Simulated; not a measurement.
**GaN (P6_3mc): O_N, q = −1**

Aim: the structure, spin and electronic states of O_N in GaN (P6_3mc) with charge −1. The model is a cell of 72 host atoms with 1 N taken out and 1 O put in.

Program: an electronic-structure code. Level of theory: plane-wave PAW DFT, r2SCAN; relaxation and single points of a defect supercell at fixed charge in a uniform background. Results are calculated unless marked as measured.

## Step 1: Starting point

The cell holds 72 atoms: 36 Ga, 35 N and 1 O. Cell: a = 9.550 Å, b = 9.550 Å, c = 10.368 Å, α = 90.0°, β = 90.0°, γ = 120.0°. It derives from GaN (space group P6_3mc). Nearest the centre at fractional (0.556, 0.444, 0.438): O35 at 0.00 Å, Ga26 at 1.95 Å, Ga58 at 1.95 Å, Ga34 at 1.95 Å, Ga33 at 1.95 Å, N28 at 3.18 Å, N32 at 3.18 Å, N60 at 3.18 Å. The cell carries charge −1.

As a file:

```xyz
72
Lattice="9.5498 0.0000 0.0000 -4.7749 8.2704 0.0000 0.0000 0.0000 10.3677" Properties=species:S:1:pos:R:3 pbc="T T T"
Ga    1.5916    0.9189    2.5873
Ga    0.0000    1.8379    5.1792
N     1.5916    0.9189    4.5405
N     0.0000    1.8379    1.9486
Ga    1.5916    0.9189    7.7711
Ga    0.0000    1.8379   10.3630
N     1.5916    0.9189    9.7243
N     0.0000    1.8379    7.1324
Ga    0.0000    3.6757    2.5873
Ga   -1.5916    4.5947    5.1792
N     0.0000    3.6757    4.5405
N    -1.5916    4.5947    1.9486
Ga    0.0000    3.6757    7.7711
Ga   -1.5916    4.5947   10.3630
N     0.0000    3.6757    9.7243
N    -1.5916    4.5947    7.1324
Ga   -1.5916    6.4325    2.5873
Ga   -3.1833    7.3515    5.1792
N    -1.5916    6.4325    4.5405
N    -3.1833    7.3515    1.9486
Ga   -1.5916    6.4325    7.7711
Ga   -3.1833    7.3515   10.3630
N    -1.5916    6.4325    9.7243
N    -3.1833    7.3515    7.1324
Ga    4.7749    0.9189    2.5873
Ga    3.1833    1.8379    5.1792
N     4.7749    0.9189    4.5405
N     3.1833    1.8379    1.9486
Ga    4.7749    0.9189    7.7711
Ga    3.1833    1.8379   10.3630
N     4.7749    0.9189    9.7243
N     3.1833    1.8379    7.1324
Ga    3.1833    3.6757    2.5873
Ga    1.5916    4.5947    5.1792
O     3.1833    3.6757    4.5405
N     1.5916    4.5947    1.9486
Ga    3.1833    3.6757    7.7711
Ga    1.5916    4.5947   10.3630
N     3.1833    3.6757    9.7243
N     1.5916    4.5947    7.1324
Ga    1.5916    6.4325    2.5873
Ga    0.0000    7.3515    5.1792
N     1.5916    6.4325    4.5405
N     0.0000    7.3515    1.9486
Ga    1.5916    6.4325    7.7711
Ga    0.0000    7.3515   10.3630
N     1.5916    6.4325    9.7243
N     0.0000    7.3515    7.1324
Ga    7.9582    0.9189    2.5873
Ga    6.3665    1.8379    5.1792
N     7.9582    0.9189    4.5405
N     6.3665    1.8379    1.9486
Ga    7.9582    0.9189    7.7711
Ga    6.3665    1.8379   10.3630
N     7.9582    0.9189    9.7243
N     6.3665    1.8379    7.1324
Ga    6.3665    3.6757    2.5873
Ga    4.7749    4.5947    5.1792
N     6.3665    3.6757    4.5405
N     4.7749    4.5947    1.9486
Ga    6.3665    3.6757    7.7711
Ga    4.7749    4.5947   10.3630
N     6.3665    3.6757    9.7243
N     4.7749    4.5947    7.1324
Ga    4.7749    6.4325    2.5873
Ga    3.1833    7.3515    5.1792
N     4.7749    6.4325    4.5405
N     3.1833    7.3515    1.9486
Ga    4.7749    6.4325    7.7711
Ga    3.1833    7.3515   10.3630
N     4.7749    6.4325    9.7243
N     3.1833    7.3515    7.1324
```

Screening for the image-charge correction: ε∞ = (5.83, 5.83, 6.02), ε0 = (10.10, 10.10, 11.19), computed on the host (DFPT, PBEsol, on the r2SCAN cell), and a cell off the functional's own equilibrium shifts the ionic part.

The cell's shortest repeat is 9.5 Å.

The run is spin-polarised, with the moment locked to 2 μB.

## Step 2: Relaxing the atoms, r2SCAN

Random displacements of about 0.05 Å break the site symmetry at the start, so that the relaxation can reach a distorted minimum if there is one. Forces are taken at one point at (¼, ¼, ¼). The cell holds 1 electron more than the neutral one, with a uniform background that keeps it neutral on the whole. The moment is locked at 2 μB to get this spin state; other moments, where tried, are runs of their own.

Input file qm1_M2.relax/input.yaml:

```yaml
crystal:
  lattice:
    - [9.54981763, 0.0, 0.0]
    - [-4.77490882, 8.27038467, 0.0]
    - [0.0, 0.0, 10.36766323]
  atoms:
    - { symbol: Ga, position: [0.22222222, 0.11111111, 0.24955312] }
    - { symbol: Ga, position: [0.11111111, 0.22222222, 0.49955312] }
    - { symbol: "N", position: [0.22222222, 0.11111111, 0.43794688] }
    - { symbol: "N", position: [0.11111111, 0.22222222, 0.18794688] }
    - { symbol: Ga, position: [0.22222222, 0.11111111, 0.74955312] }
    - { symbol: Ga, position: [0.11111111, 0.22222222, 0.99955312] }
    - { symbol: "N", position: [0.22222222, 0.11111111, 0.93794688] }
    - { symbol: "N", position: [0.11111111, 0.22222222, 0.68794688] }
    - { symbol: Ga, position: [0.22222222, 0.44444444, 0.24955312] }
    - { symbol: Ga, position: [0.11111111, 0.55555556, 0.49955312] }
    - { symbol: "N", position: [0.22222222, 0.44444444, 0.43794688] }
    - { symbol: "N", position: [0.11111111, 0.55555556, 0.18794688] }
    - { symbol: Ga, position: [0.22222222, 0.44444444, 0.74955312] }
    - { symbol: Ga, position: [0.11111111, 0.55555556, 0.99955312] }
    - { symbol: "N", position: [0.22222222, 0.44444444, 0.93794688] }
    - { symbol: "N", position: [0.11111111, 0.55555556, 0.68794688] }
    - { symbol: Ga, position: [0.22222222, 0.77777778, 0.24955312] }
    - { symbol: Ga, position: [0.11111111, 0.88888889, 0.49955312] }
    - { symbol: "N", position: [0.22222222, 0.77777778, 0.43794688] }
    - { symbol: "N", position: [0.11111111, 0.88888889, 0.18794688] }
    - { symbol: Ga, position: [0.22222222, 0.77777778, 0.74955312] }
    - { symbol: Ga, position: [0.11111111, 0.88888889, 0.99955312] }
    - { symbol: "N", position: [0.22222222, 0.77777778, 0.93794688] }
    - { symbol: "N", position: [0.11111111, 0.88888889, 0.68794688] }
    - { symbol: Ga, position: [0.55555556, 0.11111111, 0.24955312] }
    - { symbol: Ga, position: [0.44444444, 0.22222222, 0.49955312] }
    - { symbol: "N", position: [0.55555556, 0.11111111, 0.43794688] }
    - { symbol: "N", position: [0.44444444, 0.22222222, 0.18794688] }
    - { symbol: Ga, position: [0.55555556, 0.11111111, 0.74955312] }
    - { symbol: Ga, position: [0.44444444, 0.22222222, 0.99955312] }
    - { symbol: "N", position: [0.55555556, 0.11111111, 0.93794688] }
    - { symbol: "N", position: [0.44444444, 0.22222222, 0.68794688] }
    - { symbol: Ga, position: [0.55555556, 0.44444444, 0.24955312] }
    - { symbol: Ga, position: [0.44444444, 0.55555556, 0.49955312] }
    - { symbol: O, position: [0.55555556, 0.44444444, 0.43794688] }
    - { symbol: "N", position: [0.44444444, 0.55555556, 0.18794688] }
    - { symbol: Ga, position: [0.55555556, 0.44444444, 0.74955312] }
    - { symbol: Ga, position: [0.44444444, 0.55555556, 0.99955312] }
    - { symbol: "N", position: [0.55555556, 0.44444444, 0.93794688] }
    - { symbol: "N", position: [0.44444444, 0.55555556, 0.68794688] }
    - { symbol: Ga, position: [0.55555556, 0.77777778, 0.24955312] }
    - { symbol: Ga, position: [0.44444444, 0.88888889, 0.49955312] }
    - { symbol: "N", position: [0.55555556, 0.77777778, 0.43794688] }
    - { symbol: "N", position: [0.44444444, 0.88888889, 0.18794688] }
    - { symbol: Ga, position: [0.55555556, 0.77777778, 0.74955312] }
    - { symbol: Ga, position: [0.44444444, 0.88888889, 0.99955312] }
    - { symbol: "N", position: [0.55555556, 0.77777778, 0.93794688] }
    - { symbol: "N", position: [0.44444444, 0.88888889, 0.68794688] }
    - { symbol: Ga, position: [0.88888889, 0.11111111, 0.24955312] }
    - { symbol: Ga, position: [0.77777778, 0.22222222, 0.49955312] }
    - { symbol: "N", position: [0.88888889, 0.11111111, 0.43794688] }
    - { symbol: "N", position: [0.77777778, 0.22222222, 0.18794688] }
    - { symbol: Ga, position: [0.88888889, 0.11111111, 0.74955312] }
    - { symbol: Ga, position: [0.77777778, 0.22222222, 0.99955312] }
    - { symbol: "N", position: [0.88888889, 0.11111111, 0.93794688] }
    - { symbol: "N", position: [0.77777778, 0.22222222, 0.68794688] }
    - { symbol: Ga, position: [0.88888889, 0.44444444, 0.24955312] }
    - { symbol: Ga, position: [0.77777778, 0.55555556, 0.49955312] }
    - { symbol: "N", position: [0.88888889, 0.44444444, 0.43794688] }
    - { symbol: "N", position: [0.77777778, 0.55555556, 0.18794688] }
    - { symbol: Ga, position: [0.88888889, 0.44444444, 0.74955312] }
    - { symbol: Ga, position: [0.77777778, 0.55555556, 0.99955312] }
    - { symbol: "N", position: [0.88888889, 0.44444444, 0.93794688] }
    - { symbol: "N", position: [0.77777778, 0.55555556, 0.68794688] }
    - { symbol: Ga, position: [0.88888889, 0.77777778, 0.24955312] }
    - { symbol: Ga, position: [0.77777778, 0.88888889, 0.49955312] }
    - { symbol: "N", position: [0.88888889, 0.77777778, 0.43794688] }
    - { symbol: "N", position: [0.77777778, 0.88888889, 0.18794688] }
    - { symbol: Ga, position: [0.88888889, 0.77777778, 0.74955312] }
    - { symbol: Ga, position: [0.77777778, 0.88888889, 0.99955312] }
    - { symbol: "N", position: [0.88888889, 0.77777778, 0.93794688] }
    - { symbol: "N", position: [0.77777778, 0.88888889, 0.68794688] }
  host:
    repeats: [3, 3, 2]
    atoms:
      - { symbol: Ga, position: [0.66666667, 0.33333333, 0.49910624] }
      - { symbol: Ga, position: [0.33333333, 0.66666667, 0.99910624] }
      - { symbol: "N", position: [0.66666667, 0.33333333, 0.87589376] }
      - { symbol: "N", position: [0.33333333, 0.66666667, 0.37589376] }
total_charge: -1
basis:
  ecutwfc: 500
  xc_grid: 2
hamiltonian:
  xc: r2scan
  pseudopotentials: { kind: paw, paw: { folder: soft_1 } }
kpoints:
  mp_grid: { grid: [1, 1, 1], shift: [0.25, 0.25, 0.25] }
magnetization:
  spin_polarized: true
  initial_magnetization: 2
  spin_locking: { lock_magnetization: hard }
scf:
  occupations: { method: fixed }
  max_iter: 100
output:
  forces: true
  charged_corrections:
    epsilon: [5.83, 5.83, 6.02]
    static_epsilon: [10.1, 10.1, 11.19]
    defect_position: [0.555556, 0.444444, 0.437947]
relax:
  f_tol: 0.02
  max_steps: 80
  random_displacement: { amplitude: 0.05, seed: 7322 }
checkpoint:
  write: "../qm1_M2.relax.run"
  compress: false
  write_wavefunctions: true
  write_every: 100000
```

Launch:

```
$ dft run input.yaml --threads 8 --pin off --max-ram 15073MiB --backend cpu --events-out ev --progress --plain --runs-dir out
```

Numbers of over 12 decimals in the logs are rounded to 6 here.

Output:

```text
[... repeated set-up lines and file paths are left out, and long positions are rounded to six places ...]
Warning: This run holds its total moment fixed (magnetization.spin_locking.lock_magnetization: hard) and mixes its density by anderson or broyden (scf.mixing.algorithm, typed or taken by auto). [...]
Engine: dft, aarch64-unknown-linux-gnu
Pseudopotentials: kind: paw
Pseudopotential: Ga, paw, valence charge 13, recommended cutoff 500 eV (meta_gga), soft_1/Ga.paw
Pseudopotential: N, paw, valence charge 5, recommended cutoff 500 eV (meta_gga), soft_1/N.paw
Pseudopotential: O, paw, valence charge 6, recommended cutoff 500 eV (meta_gga), soft_1/O.paw
Functional definition: r2SCAN
  parameter k0 = 0.174
  parameter k1 = 0.065
  parameter a1 = 4.9479
  exchange = r2scan_x(k0 = k0, k1 = k1, a1 = a1)
  correlation = r2scan_c
Crystal: 72 atoms, lattice volume = 818.845 Å³
Basis set: ecut = 500 eV, 20899 PW (Γ), exchange–correlation on 144×144×160 points (8 copies of the dense FFT grid, shifted against one another)
Bands: 398, of which v1, the nominal top of the filled ones, is band 325 counted from 1 (324 counted from 0)
Symmetry: 1 space group operations
k-points: 1
Non-local potential: Ga, projectors of the file, l = 0: 2, l = 1: 2, l = 2: 3, l = 3: 1
Non-local potential: N, projectors of the file, l = 0: 2, l = 1: 2, l = 2: 1
Non-local potential: O, projectors of the file, l = 0: 2, l = 1: 2, l = 2: 1
PAW form: soft (Blöchl's): semilocal exchange-correlation on the pseudo side does not see the compensation charge
PAW frozen core: Ga, regenerated for the run's functional (the file was generated under x = pbe(κ = 0.804, μ = 0.219515), c = pbe(β = 0.066725))
PAW frozen core: N, regenerated for the run's functional (the file was generated under x = pbe(κ = 0.804, μ = 0.219515), c = pbe(β = 0.066725))
PAW frozen core: O, regenerated for the run's functional (the file was generated under x = pbe(κ = 0.804, μ = 0.219515), c = pbe(β = 0.066725))
PAW one-centre angular grid: Ga, 590 points (default); XC on 160 Gauss nodes
PAW one-centre angular grid: N, 302 points (default); XC on 160 Gauss nodes
PAW one-centre angular grid: O, 302 points (default); XC on 160 Gauss nodes
Initial density: superposition of atomic densities (chi_scale 0.1, normalization cell, long waves kept (reshape's long-wave potential 0.19 eV rms))
Starting moments: Σ|m| = 2 μB on 72 of 72 sites
Initial wavefunctions: pseudopotential atomic-orbital guess
Functional: x = r2scan, c = r2scan; τ floored in thin density (d = 2e-4 eV/Å³)
SCF iter   1: F=—  HF=-150534.971377 eV  |F-HF|=—  |Δ(HF+E_count)|=         —  Δρ=5.83e-2 (↑5.52e-2 ↓5.83e-2)  dr2=9.63e1  dr2_τ=2.63e0  dr2_m=8.14e-2  M=2.000 μB ∫|m|=2.067 μB  β_m=1.20  ethr=3.10e-3  ⟨swp⟩=4.0  Hψ=2090  notcnv=0  defer=136
preconditioner: auto → Resta (q_TF=auto, 2.625 Å⁻¹)  ε∞=4.4  [insulator: Δε(μ)=0.056 eV  Ē_g=17.827 eV  n_scr=236 (ndim 8)  ℏωp=33.1 eV  f_vac=0.000  ε∞_Penn≈4.4]
spin=Collinear: Resta preconditioning applied to the charge; magnetization (m = ρ↑ − ρ↓) channel mixes plain (no charge-response kernel on spin).
SCF iter   2: F=—  HF=-150519.691503 eV  |F-HF|=—  |Δ(HF+E_count)|=    1.53e1  Δρ=3.57e-2 (↑3.57e-2 ↓3.50e-2)  dr2=3.23e1  dr2_τ=1.44e-1  dr2_m=7.75e-3  M=2.000 μB ∫|m|=2.172 μB  β_m=1.20  ethr=3.10e-3  ⟨swp⟩=2.5  Hψ=1302  notcnv=0  defer=132  κ⁻¹=1.0e0(r=1)
SCF iter   3: F=—  HF=-150517.220839 eV  |F-HF|=—  |Δ(HF+E_count)|=    2.47e0  Δρ=1.75e-2 (↑1.70e-2 ↓1.75e-2)  dr2=5.32e0  dr2_τ=3.11e-2  dr2_m=3.55e-3  M=2.000 μB ∫|m|=2.221 μB  β_m=1.20  ethr=3.10e-3  ⟨swp⟩=3.0  Hψ=1320  notcnv=0  defer=139  κ⁻¹=7.3e-2(r=2)
SCF iter   4: F=—  HF=-150517.276247 eV  |F-HF|=—  |Δ(HF+E_count)|=   5.54e-2  Δρ=9.73e-3 (↑9.73e-3 ↓9.48e-3)  dr2=1.66e0  dr2_τ=1.52e-2  dr2_m=8.34e-4  M=2.000 μB ∫|m|=2.203 μB  β_m=1.20  ethr=8.19e-4  ⟨swp⟩=2.0  Hψ=1200  notcnv=0  defer=142  κ⁻¹=1.1e-2(r=3)
SCF iter   5: F=—  HF=-150517.208092 eV  |F-HF|=—  |Δ(HF+E_count)|=   6.82e-2  Δρ=2.45e-3 (↑2.45e-3 ↓2.28e-3)  dr2=1.23e-1  dr2_τ=1.10e-3  dr2_m=9.29e-4  M=2.000 μB ∫|m|=2.183 μB  β_m=1.20  ethr=2.55e-4  ⟨swp⟩=2.0  Hψ=1315  notcnv=0  defer=142  κ⁻¹=6.8e-4(r=4)
SCF iter   6: F=—  HF=-150517.241478 eV  |F-HF|=—  |Δ(HF+E_count)|=   3.34e-2  Δρ=1.62e-3 (↑1.30e-3 ↓1.62e-3)  dr2=3.42e-2  dr2_τ=2.24e-4  dr2_m=5.22e-4  M=2.000 μB ∫|m|=2.202 μB  β_m=1.20  ethr=1.90e-5  ⟨swp⟩=2.5  Hψ=1317  notcnv=0  defer=142  κ⁻¹=3.4e-4(r=5)
SCF iter   7: F=—  HF=-150517.258790 eV  |F-HF|=—  |Δ(HF+E_count)|=   1.73e-2  Δρ=1.05e-3 (↑1.05e-3 ↓9.87e-4)  dr2=1.59e-2  dr2_τ=8.99e-5  dr2_m=2.58e-5  M=2.000 μB ∫|m|=2.199 μB  β_m=1.20  ethr=5.27e-6  ⟨swp⟩=2.0  Hψ=1099  notcnv=0  defer=142  κ⁻¹=6.3e-5(r=6)
SCF iter   8: F=—  HF=-150517.267224 eV  |F-HF|=—  |Δ(HF+E_count)|=   8.43e-3  Δρ=1.82e-4 (↑1.66e-4 ↓1.82e-4)  dr2=5.92e-4  dr2_τ=8.43e-6  dr2_m=3.15e-5  M=2.000 μB ∫|m|=2.193 μB  β_m=1.20  ethr=2.45e-6  ⟨swp⟩=2.5  Hψ=1315  notcnv=0  defer=142  κ⁻¹=8.0e-6(r=7)
SCF iter   9: F=—  HF=-150517.267781 eV  |F-HF|=—  |Δ(HF+E_count)|=   5.57e-4  Δρ=1.12e-4 (↑1.08e-4 ↓1.12e-4)  dr2=2.18e-4  dr2_τ=1.96e-6  dr2_m=9.47e-7  M=2.000 μB ∫|m|=2.195 μB  β_m=1.20  ethr=9.11e-8  ⟨swp⟩=2.0  Hψ=1208  notcnv=0  defer=137  κ⁻¹=2.3e-6(r=8)
[...]
relax step   5: F+E_penalty+E_count = -150519.25570736 eV  Δ(F+E_penalty+E_count) = -5.418e-4 eV  max|allowed force component| = 2.344e-2 eV/Å  Δτ_max = 0.0036 Å  (8 SCF iters, accepted)
[...]
relax step   6: F+E_penalty+E_count = -150519.25581431 eV  Δ(F+E_penalty+E_count) = -1.069e-4 eV  max|allowed force component| = 1.363e-2 eV/Å  Δτ_max = 0.0032 Å  (7 SCF iters, accepted)
NSCF: frozen V_eff on 1 k-points
the band table was solved once a step of the walk had ended and its energy, with any forces and stress, was formed, with the checks that follow a solve (2967 applications of the Hamiltonian). They found nothing against the state; [...]
iter 1 solved again at ethr=4.24e-12 eV; its pass at ethr=3.10e-3 eV (dr2=2.76e-8 eV) is discarded
SCF iter   1: F=—  HF=-150519.255814 eV  |F-HF|=—  |Δ(HF+E_count)|=         —  Δρ=1.27e-6 (↑1.27e-6 ↓1.14e-6)  dr2=2.76e-8  dr2_τ=1.57e-10  dr2_m=6.19e-10  M=2.000 μB ∫|m|=2.189 μB  β_m=1.20  ethr=4.24e-12  ⟨swp⟩=3.0  Hψ=2875  notcnv=0
SCF iter   2: F=-150519.255814 eV  HF=-150519.255814 eV  |F-HF|=3.20e-10  |Δ(HF+E_count)|=   1.54e-9  Δρ=8.60e-7 (↑8.14e-7 ↓8.60e-7)  dr2=1.50e-8  dr2_τ=5.93e-11  dr2_m=2.78e-11  M=2.000 μB ∫|m|=2.189 μB  ethr=4.24e-12  ⟨swp⟩=2.0  Hψ=1454  notcnv=0
SCF 7 converged in 2 iterations: F = -150519.255814 eV  dr2 = 1.50e-8
NSCF: frozen V_eff on 1 k-points
the band table was solved once a step of the walk had ended and its energy, with any forces and stress, was formed, with the checks that follow a solve (2244 applications of the Hamiltonian). They found nothing against the state; [...]
SCF converged after 2 iterations
Stability not checked: this state was not tested for a lower state beside it, because the mixer in use, unlike msr1, does not test its closes by its own steps (another_mixer; see scf.mixing.algorithm and scf.lower_state_search)
Magnetization: 2.0000 μB (326.0000 up, 324.0000 down)
Absolute magnetization: 2.1264 μB (∫|ρ↑−ρ↓|, with the PAW one-centre terms)
Spin contamination: 0.0017 ħ² per cell (⟨S²⟩ above its minimum at these occupations)
Per-site moments (μB) at R_I (Å): [(0.00286618, 0.802041), (0.00294905, 0.803074), (0.044674, 0.798391), [... 69 left out ...]
Free energy (F): -150519.255814 eV
Harris-Foulkes:  -150519.255814 eV  (|F-HF|=3.20e-10)
Internal energy: -150519.255814 eV  (E = F + TS)
E sigma→0 (E₀):  -150519.255814 eV
Fermi energy:    13.382990 (↑ 13.601558, ↓ 9.144575) eV
--- Per-component energies (eV) ---
  E_band       = -547.906964
  E_kinetic    = 8721.199762
  E_local      = -51090.159636  (includes V_loc(G=0)·N_el)
  E_nonlocal   = -1893.196300
  E_hartree    = 32402.295676
  E_xc         = -4198.156286
  E_vxc        = -5082.123234  (∫ρ·V_xc dr)
  E_paw        = -77118.902235  (= ΣΔE_a)
  E_vpaw       = -16286.311544  (= ΣTr[D̂ρ^β])
  E_aug_tail   = 0.001126  (compensation charges beyond the density's cutoff)
  E_vtau       = 278.091869  (kinetic-family band-sum trace: ∫τ·v_τ [+ j·A + Jᵃ·Aᵃ] dr)
  E_ewald      = -57317.760861
  E_core_change = -24.577061  (= ΣΔE_core)
  E_smearing   = -0.000000  (= −TS)
  E_closure    = 0.000000  (closes the sum)
  E_deformation_potential = -18.080063  (in the stress; not in F)
  Σ components = -150519.255814   (vs F -150519.255814, Δ=0.00e0)
--- Forces (eV/Å), atoms counted from 1 ---
  atom   1  Ga    -0.00090908    -0.00048319    -0.00012003
  atom   2  Ga     0.00073769     0.00026078    -0.00019724
  [... 23 atoms left out ...]
  atom  26  Ga    -0.00252292     0.00458628     0.00224207
  [... 1 atom left out ...]
  atom  28  N     -0.00021188     0.00104130     0.00081318
  [... 3 atoms left out ...]
  atom  32  N      0.00104168    -0.00119051     0.00021883
  atom  33  Ga     0.00117897     0.00044603     0.00120086
  atom  34  Ga     0.00535790    -0.00093276     0.00462881
  atom  35  O      0.00594683    -0.00373752    -0.01357826
  atom  36  N      0.00174266    -0.00054461     0.00488873
  [... 21 atoms left out ...]
  atom  58  Ga    -0.00544947     0.00027937     0.00199252
  [... 1 atom left out ...]
  atom  60  N     -0.00218542    -0.00089255     0.00164703
  [... 3 atoms left out ...]
  atom  64  N      0.00416660     0.00019663     0.00168036
  [... 8 atoms left out ...]
  max |Σ_I F_I| component: 4.77e-3 eV/Å
--- Charged-cell corrections in eV (Makov–Payne, q = -1.000 e, ε = [10.100, 10.100, 11.190]) ---
  F (periodic)     = -150519.255814  (uncorrected; the corrections below are reported, never added to it)
  E_corr1          = +0.209877  (monopole, q²α_M/2ε̄L, of the cell on which ε is isotropic)
  F Makov-Payne    = -150519.045937  (F + E_corr1; no measured alignment; for a localised charge, not one spread in a band: unchecked)
  no potential alignment in this run, which stands beside a crystal: run the host's input off dft write-host-input, and read the two finished runs by dft place-levels (neither reads a slab, a wire or a sheet, whose cell leaves a vacuum)
--- Band table (eV) ---
  k-point 0 ↑: bands = ["-10.7453", "-7.1285", "-6.9353", "-6.9108", [... 390 left out ...] "18.5473", "18.7868", "18.8397", "19.0245"]
  k-point 0 ↓: bands = ["-10.5890", "-7.0895", "-6.9000", "-6.8690", [... 390 left out ...] "18.6265", "18.8426", "18.9135", "19.0822"]
--- Relaxed structure (6 steps of the walk, 6 accepted, 0 SCFs on fresh bases) ---
  F+E_penalty+E_count = -150519.25581431 eV   max|allowed force component| = 1.363e-2 eV/Å
  atoms:
    - { symbol: Ga, position: [0.221847, 0.110924, 0.249014] }
    - { symbol: Ga, position: [0.110944, 0.222496, 0.499619] }
    [... 23 atoms left out ...]
    - { symbol: Ga, position: [0.441721, 0.217043, 0.501696] }
    [... 1 atom left out ...]
    - { symbol: N, position: [0.443660, 0.220816, 0.186083] }
    [... 3 atoms left out ...]
    - { symbol: N, position: [0.443927, 0.221567, 0.689484] }
    - { symbol: Ga, position: [0.554782, 0.443894, 0.240818] }
    - { symbol: Ga, position: [0.442264, 0.558390, 0.502081] }
    - { symbol: O, position: [0.554520, 0.442106, 0.432538] }
    - { symbol: N, position: [0.443800, 0.556594, 0.186086] }
    [... 21 atoms left out ...]
    - { symbol: Ga, position: [0.781633, 0.557836, 0.502286] }
    [... 1 atom left out ...]
    - { symbol: N, position: [0.778403, 0.556182, 0.186055] }
    [... 3 atoms left out ...]
    - { symbol: N, position: [0.778470, 0.556031, 0.690022] }
    [... 8 atoms left out ...]
```

It took 4.6 min on 8 threads of Arm Neoverse V1, shared host; peak memory 5.1 GiB; 36 min of CPU time.

(Part 1 of 2 ends here.)

[Logs are printed without paths, hosts, clocks, repeated set-up lines and the standing remarks that a program may print on its own settings, such as how far it seeks lower states.]

[Hosts, paths, dates, database ids (printed as entryN), source tags and the programs' standing remarks are cut or masked in the printed files.]

[A defect's name tells the site on which it was built; relaxed atoms can leave that site.]

[For some hosts the program warned that the k-mesh of the response run may be too coarse for force constants and the static dielectric constant; such warnings are not shown here.]
